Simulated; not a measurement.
# Charge state +2 of H_O in AlBO3 (R-3c)

One charge state (+2) of a hydrogen on a lattice site in AlBO3 (R-3c), run in a cell of 80 host atoms with 1 O taken out and 1 H put in.

Calculated with an electronic-structure code; plane-wave PAW DFT, PBEsol, HSE06 and PBE0 form with 0.308 exact exchange; relaxation and single points of a defect supercell at fixed charge in a uniform background.

This is a report of a sequence of runs, with most program output left out.

In doubt: the hybrid run may have settled on a false gap or state (step 3), so the values of those runs are not to be relied on.

## Step 1: The structure

The cell holds 80 atoms: 16 Al, 16 B, 47 O and 1 H. Cell: a = 10.516 Å, b = 10.516 Å, c = 10.516 Å, α = 50.4°, β = 50.4°, γ = 50.4°. It derives from AlBO3 (space group R-3c). Nearest the centre at fractional (0.625, 0.471, 0.279): H45 at 0.00 Å, B63 at 1.38 Å, Al71 at 1.93 Å, Al42 at 1.93 Å, O26 at 2.39 Å, O80 at 2.39 Å, O68 at 2.68 Å, O28 at 2.68 Å. The cell carries charge +2.

Screening for the image-charge correction: ε∞ = (3.35, 3.35, 3.06), ε0 = (8.63, 8.63, 8.51), computed on the host (DFPT, PBEsol).

The cell's shortest repeat is 9.0 Å.

The run is spin-polarised, with the moment locked to 1 μB.

## Step 2: Relaxing the atoms, PBEsol

Random displacements of about 0.05 Å break the site symmetry at the start, so that the relaxation can reach a distorted minimum if there is one. Forces are taken at one point at (¼, ¼, ¼). The cell holds 2 electrons fewer than the neutral one, with a uniform background that keeps it neutral on the whole. The electron count is odd, so at least one spin is unpaired; this run locks the moment at 1 μB.

A first try with fixed occupations did not converge (60 cycles in all, 3.6 s). This run has a Fermi–Dirac width of 0.01 eV.

Input file qp2_M1.relax_smeared/input.yaml:

```yaml
crystal:
  lattice:
    - [2.23765212, 1.29190906, 4.57913253]
    - [-2.23765212, 1.29190906, 4.57913253]
    - [0.0, -2.58381811, 4.57913253]
  atoms:
    - { symbol: Al, position: [0.0, 0.0, 0.0] }
    - { symbol: Al, position: [0.5, 0.5, 0.5] }
    - { symbol: B, position: [0.25, 0.25, 0.25] }
    - { symbol: B, position: [0.75, 0.75, 0.75] }
    - { symbol: O, position: [0.25, 0.941263, 0.558737] }
    - { symbol: O, position: [0.941263, 0.558737, 0.25] }
    - { symbol: O, position: [0.441263, 0.75, 0.058737] }
    - { symbol: O, position: [0.75, 0.058737, 0.441263] }
    - { symbol: O, position: [0.058737, 0.441263, 0.75] }
    - { symbol: O, position: [0.558737, 0.25, 0.941263] }
  supercell: [2, 2, 2]
  defects: [{ substitution: { at: 44, symbol: H } }]
total_charge: 2
basis:
  ecutwfc: 420
  xc_grid: 2
hamiltonian:
  xc: pbesol
kpoints:
  mp_grid: { grid: [1, 1, 1], shift: [0.25, 0.25, 0.25] }
magnetization:
  spin_polarized: true
  initial_magnetization: 1
  spin_locking: { lock_magnetization: hard }
scf:
  occupations: { method: fermi_dirac, width: 0.01 }
  max_iter: 60
output:
  forces: true
  charged_corrections:
    epsilon: [3.35, 3.35, 3.06]
    static_epsilon: [8.63, 8.63, 8.51]
    defect_position: [0.625, 0.471048, 0.278952]
relax:
  f_tol: 0.02
  max_steps: 60
  random_displacement: { amplitude: 0.05, seed: 8959 }
checkpoint:
  write: "../qp2_M1.relax_smeared.run"
  compress: false
  write_wavefunctions: true
  write_every: 100000
```

The run is started by

```bash
> dft run input.yaml --threads 32 --pin off --max-ram 84787MiB --backend cuda --events-out ev --progress --plain --runs-dir out --max-vram 78GiB
```

The job ended after 7.4 s (1 × NVIDIA GB200 with 32 threads of Arm Neoverse V2, shared host; peak memory 1.5 GiB; 32 s of CPU time).

Relaxation path:

| step | energy less that of the first step (eV) | largest force component (eV/Å) |
| --- | --- | --- |
| 1 | 0.0000 | 3.5661 |
| 2 | -2.4080 | 2.1177 |
| 3 | -3.3603 | 0.6162 |
| 4 | -3.3449 | 0.8489 |
| 5 | -3.4103 | 0.0244 |
| 6 | -3.4106 | 0.0078 |

Relaxation step 4 was tried and not accepted.

The atoms that moved most (Å, from the sites as typed, ahead of the random displacement, the mean shift of all atoms taken out):

| atom | dx | dy | dz | length |
| --- | --- | --- | --- | --- |
| Al71 | -0.084 | -0.130 | 0.139 | 0.208 |
| Al42 | 0.155 | 0.007 | -0.139 | 0.208 |
| H45 | -0.091 | 0.160 | -0.001 | 0.184 |
| O38 | -0.034 | -0.060 | 0.067 | 0.096 |
| O48 | 0.069 | 0.000 | -0.067 | 0.096 |
| O28 | 0.037 | 0.016 | 0.070 | 0.080 |
| O68 | -0.032 | -0.024 | -0.070 | 0.080 |
| O50 | -0.037 | 0.056 | -0.022 | 0.071 |

The largest force component ends at 0.0078 eV/Å, within the tolerance of 0.02 eV/Å. The energy fell by 3.41 eV, counted from the randomly displaced start.

Neighbours of H45 at the end:

| atom | distance (Å) |
| --- | --- |
| B63 | 1.268 |
| Al42 | 2.218 |
| Al71 | 2.221 |
| O80 | 2.248 |
| O26 | 2.248 |
| O28 | 2.570 |
| O68 | 2.572 |
| O46 | 2.681 |
| O30 | 2.683 |
| O47 | 2.715 |
| O69 | 2.717 |

## Step 3: Geometry, HSE06

A change of functional changes the forces, most of all where a carrier localises, so the structure is relaxed again under HSE06.

The sampling is now the zone centre alone.

Input file qp2_M1.hrelax/input.yaml:

```yaml
crystal:
  checkpoint: "../qp2_M1.relax_smeared.run"
  host: checkpoint
total_charge: 2
basis:
  ecutwfc: 420
  xc_grid: 2
hamiltonian:
  xc: hse06
kpoints:
  mp_grid: { grid: [1, 1, 1] }
magnetization:
  spin_polarized: true
  initial_magnetization: 1
  spin_locking: { lock_magnetization: hard }
scf:
  occupations: { method: fermi_dirac, width: 0.01 }
  max_iter: 60
output:
  forces: true
  charged_corrections:
    epsilon: [3.35, 3.35, 3.06]
    static_epsilon: [8.63, 8.63, 8.51]
    defect_position: [0.625, 0.471048, 0.278952]
relax:
  f_tol: 0.03
  max_steps: 40
  escape_saddle: false
checkpoint:
  read: "../qp2_M1.relax_smeared.run"
  write: "../qp2_M1.hrelax.run"
  compress: false
  write_wavefunctions: true
  write_every: 100000
```

The job ended after 27 s (1 × NVIDIA GB200 with 32 threads; peak memory 1.7 GiB; 92 s of CPU time).

Step by step:

| step | energy less that of the first step (eV) | largest force component (eV/Å) |
| --- | --- | --- |
| 1 | 0.0000 | 0.3516 |
| 2 | -0.0451 | 0.1535 |
| 3 | -0.0561 | 0.0388 |
| 4 | -0.0573 | 0.0380 |
| 5 | -0.0575 | 0.0220 |

The atoms that moved most (Å):

| atom | dx | dy | dz | length |
| --- | --- | --- | --- | --- |
| H45 | -0.016 | 0.027 | 0.001 | 0.031 |
| Al42 | 0.013 | -0.001 | -0.015 | 0.020 |
| Al71 | -0.005 | -0.012 | 0.015 | 0.020 |
| O30 | -0.002 | -0.011 | 0.006 | 0.012 |
| O46 | 0.010 | -0.004 | -0.006 | 0.012 |
| O40 | 0.000 | -0.011 | 0.002 | 0.012 |
| O66 | 0.010 | -0.006 | -0.002 | 0.011 |
| O77 | 0.007 | 0.009 | 0.001 | 0.011 |

The largest force component ends at 0.0220 eV/Å, within the tolerance of 0.03 eV/Å. The energy fell by 0.06 eV.

Neighbours of H45 at the end:

| atom | distance (Å) |
| --- | --- |
| B63 | 1.247 |
| O80 | 2.224 |
| O26 | 2.224 |
| Al42 | 2.254 |
| Al71 | 2.255 |
| O28 | 2.565 |
| O68 | 2.566 |
| O46 | 2.694 |
| O30 | 2.694 |
| O47 | 2.713 |
| O69 | 2.713 |

## Step 4: Single point

This run also reports how far each state near the gap is spread, and the spin density at the nuclei.

Input file qp2_M1.hyb/input.yaml:

```yaml
crystal:
  checkpoint: "../qp2_M1.hrelax.run"
  host: checkpoint
total_charge: 2
basis:
  ecutwfc: 420
  xc_grid: 2
hamiltonian:
  xc: hse06
kpoints:
  mp_grid: { grid: [1, 1, 1] }
magnetization:
  spin_polarized: true
  initial_magnetization: 1
  spin_locking: { lock_magnetization: hard }
scf:
  occupations: { method: fermi_dirac, width: 0.01 }
  max_iter: 60
output:
  forces: true
  charged_corrections:
    epsilon: [3.35, 3.35, 3.06]
    static_epsilon: [8.63, 8.63, 8.51]
    defect_position: [0.625, 0.471048, 0.278952]
  eigenvalues: true
  eigenstates: { localisation: true }
  efg: {}
checkpoint:
  read: "../qp2_M1.hrelax.run"
  write: "../qp2_M1.hyb.run"
  compress: false
  write_wavefunctions: false
  write_every: 100000
```

It took 10 s on 1 × NVIDIA GB200 with 32 threads; peak memory 2 GiB; 1.7 min of CPU time.

From eigenstates.tsv, first k-point; energies on the run's zero. The participation number counts the atoms that a state is spread over, of 80; bands count from 0.

| spin | band | energy (eV) | occupation | participation | largest share on | share |
| --- | --- | --- | --- | --- | --- | --- |
| down | 182 | 5.535 | 1.00 | 15.4 | O55 | 0.11 |
| down | 183 | 5.615 | 1.00 | 31.4 | O6 | 0.06 |
| down | 184 | 5.638 | 1.00 | 20.4 | O66 | 0.09 |
| down | 185 | 5.649 | 1.00 | 29.3 | O20 | 0.06 |
| down | 186 | 5.655 | 1.00 | 23.2 | O10 | 0.08 |
| down | 187 | 5.825 | 1.00 | 28.5 | O75 | 0.09 |
| down | 188 | 6.214 | 0.00 | 28.8 | O37 | 0.06 |
| down | 189 | 13.381 | 0.00 | 9.4 | B63 | 0.25 |
| down | 190 | 13.855 | 0.00 | 15.5 | H45 | 0.18 |
| down | 191 | 14.186 | 0.00 | 38.6 | B64 | 0.06 |
| down | 192 | 14.430 | 0.00 | 28.5 | B53 | 0.08 |
| up | 183 | 5.414 | 1.00 | 24.9 | O7 | 0.07 |
| up | 184 | 5.434 | 1.00 | 22.6 | O16 | 0.07 |
| up | 185 | 5.507 | 1.00 | 17.5 | O75 | 0.15 |
| up | 186 | 5.527 | 1.00 | 12.7 | O55 | 0.12 |
| up | 187 | 5.681 | 1.00 | 37.3 | O60 | 0.05 |
| up | 188 | 5.771 | 1.00 | 24.4 | O75 | 0.10 |
| up | 189 | 13.379 | 0.00 | 9.3 | B63 | 0.26 |
| up | 190 | 13.845 | 0.00 | 15.5 | H45 | 0.18 |
| up | 191 | 14.191 | 0.00 | 38.3 | B64 | 0.06 |
| up | 192 | 14.432 | 0.00 | 28.5 | B53 | 0.08 |
| up | 193 | 14.456 | 0.00 | 26.6 | B14 | 0.09 |

Under HSE06 at the zone centre alone, the highest filled state is spin down, spread over 28 of 80 atoms, and the lowest empty one, 0.39 eV above it, is spin down, spread over 29 of 80 atoms.

The largest moments in the atoms' spheres: O37 0.05, O19 0.05, O17 0.05, O10 0.05, O9 0.04, O56 0.04 μB.

Isotropic hyperfine couplings from the contact spin densities (Fermi contact term with core polarisation, no dipolar part), the largest:

| atom | isotope | distance from the centre (Å) | contact spin density (e/Å³) | A (MHz) |
| --- | --- | --- | --- | --- |
| Al32 | 27Al | 5.29 | -0.0352 | -6.1 |
| Al1 | 27Al | 5.29 | -0.0351 | -6.1 |
| B13 | 11B | 6.10 | -0.0282 | -6.0 |
| O37 | 17O | 4.49 | 0.0661 | -5.9 |
| Al2 | 27Al | 5.25 | -0.0341 | -5.9 |
| Al31 | 27Al | 5.26 | -0.0340 | -5.9 |
| O19 | 17O | 4.49 | 0.0646 | -5.8 |
| O17 | 17O | 3.70 | 0.0642 | -5.8 |
| O9 | 17O | 3.69 | 0.0624 | -5.6 |
| O10 | 17O | 5.37 | 0.0611 | -5.5 |

## Step 5: Single point

The energy is taken again at one point at (¼, ¼, ¼), on the same structure.

The sampling is now one point at (¼, ¼, ¼).

qp2_M1.hybq/input.yaml, as its differences from qp2_M1.hyb/input.yaml of step 4:

```diff
@@ -10,3 +10,3 @@
 kpoints:
-  mp_grid: { grid: [1, 1, 1] }
+  mp_grid: { grid: [1, 1, 1], shift: [0.25, 0.25, 0.25] }
 magnetization:
@@ -25,7 +25,5 @@
   eigenvalues: true
-  eigenstates: { localisation: true }
-  efg: {}
 checkpoint:
   read: "../qp2_M1.hrelax.run"
-  write: "../qp2_M1.hyb.run"
+  write: "../qp2_M1.hybq.run"
   compress: false
```

It took 17 s on 1 × NVIDIA GB200 with 32 threads; peak memory 2 GiB.

Under HSE06 at one point at (¼, ¼, ¼) the largest force component on this structure is 0.04 eV/Å. Filled and empty levels lie 0.39 eV apart.

The largest moments in the atoms' spheres: O10 0.05, O37 0.04, O19 0.04, O56 0.04, O17 0.04, O9 0.04 μB.

## Step 6: Single point, PBE0 form with 0.308 exact exchange

PBE0 form with 0.308 exact exchange on the same structure is run to see how far the result rests on the functional; the sampling changes too, to the zone centre alone, so differences hold both changes.

The sampling is now the zone centre alone.

qp2_M1.hyb2/input.yaml, as its differences from qp2_M1.hybq/input.yaml of step 5:

```diff
@@ -8,5 +8,5 @@
 hamiltonian:
-  xc: hse06
+  xc: { preset: pbe0, exx: 0.308 }
 kpoints:
-  mp_grid: { grid: [1, 1, 1], shift: [0.25, 0.25, 0.25] }
+  mp_grid: { grid: [1, 1, 1] }
 magnetization:
@@ -27,3 +27,3 @@
   read: "../qp2_M1.hrelax.run"
-  write: "../qp2_M1.hybq.run"
+  write: "../qp2_M1.hyb2.run"
   compress: false
```

It took 6.3 s on 1 × NVIDIA GB200 with 32 threads; peak memory 1.8 GiB; 20 s of CPU time.

Under PBE0 form with 0.308 exact exchange at the zone centre alone the largest force component on this structure is 0.09 eV/Å. Filled and empty levels lie 1.32 eV apart, against 0.39 eV under HSE06 at the same k-points.

The largest moments in the atoms' spheres: O37 0.06, O10 0.05, O19 0.05, O17 0.05, O56 0.05, O9 0.05 μB.

From the caveats of place-levels on the PBE0 form with 0.308 exact exchange run of this state at the zone centre alone, each cut to its opening words:

- charge +2 (1 μB): how wide its charge is, is not read beside other atoms or cores, and a band state would take no correction
- charge +2 (1 μB): its only k-point is the zone centre, where a defect's energies can be off by tenths of an eV or more
- charge +2 (1 μB): the far atoms show a dipole or second moment of the defect's charge, for which the correction takes or leaves out 0.073 eV: further moments aren't read, and [...]
- charge +2 (1 μB): its displacements don't fall off away from the defect: farther atoms stand 0.029 Å off the host's places
- charge +2 (1 μB): flagged: gap may close across zone
- charge +2 (1 μB): flagged: stability check not made

## Step 7: What came out

| Item | Value |
| --- | --- |
| charge | +2 |
| total moment | 1.00 μB, locked in the input |
| energy gained in the first finished relaxation of this state as set up | 3.41 eV, from the randomly displaced start |
| largest displacement from the ideal sites (HSE06) | 0.22 Å, counted against the far atoms |
| neighbours of H45 (HSE06) | B 1.25, O 2.22, O 2.22, Al 2.25, Al 2.25, O 2.56, O 2.57 Å |
| move of H45 off its site | 0.22 Å |
| highest filled state at the first k-point | spin down, spread over 28 of 80 atoms |
| lowest empty state at the first k-point | 0.39 eV above it, spin down, spread over 29 of 80 atoms |
| largest moment in an atom's sphere | 0.05 μB on O37, 4.5 Å from the centre; 5 others come within a tenth of that |
| largest moment in an atom's sphere | 0.05 μB on O10, 5.4 Å from the centre; 5 others come within a tenth of that |
| largest moment in an atom's sphere | 0.06 μB on O37, 4.5 Å from the centre; 5 others come within a tenth of that |

What this shows: At charge +2 the cell relaxes by 3.41 eV from its start (a figure that depends in part on that start) in its first finished relaxation; after the last one (HSE06) atoms stand up to 0.22 Å from the ideal sites; at the first k-point the highest filled state is spread over 28 of 80 atoms and the lowest empty one lies 0.39 eV above it. place-levels (PBE0 form with 0.308 exact exchange) holds charge +2 at 1 μB, and puts (+2/+1) at 0.24 eV above the valence top, with a gap of 9.38 eV. The energy fell by 3.411 eV from the randomly displaced start; against the sites as typed, Al71 ends farthest off, by 0.21 Å, once the mean shift is taken out. Under HSE06, first to last step the energy falls by 0.057 eV; the largest move, 0.031 Å, is that of H45. Under HSE06 at the zone centre alone, the place-levels run that reads this state adds a band-filling term of -0.22 eV, which it does where it finds carriers beyond a band edge of the host. Under HSE06 the spin or a carrier reads as spread out; as far as it is, those hyperfine couplings shrink as the cell grows and aren't those of a centre alone. Under HSE06 at one point at (¼, ¼, ¼), the place-levels run that reads this state adds a band-filling term of -0.31 eV, which it does where it finds carriers beyond a band edge of the host. Fixed occupations did not converge here, and a width of 0.01 eV did. Keep in mind: sampling at the zone centre alone can move energies of charged and open-shell states by tenths of an eV or more in cells of this size; the images are only 9.0 Å apart; the structures are those of HSE06.

[Logs are printed without paths, hosts, clocks, repeated set-up lines and the standing remarks that a program may print on its own settings, such as how far it seeks lower states.]

[Hosts, paths, dates, database ids (printed as entryN), source tags and the programs' standing remarks are cut or masked in the printed files.]

[A defect's name tells the site on which it was built; relaxed atoms can leave that site.]

[For some hosts the program warned that the k-mesh of the response run may be too coarse for force constants and the static dielectric constant; such warnings are not shown here.]
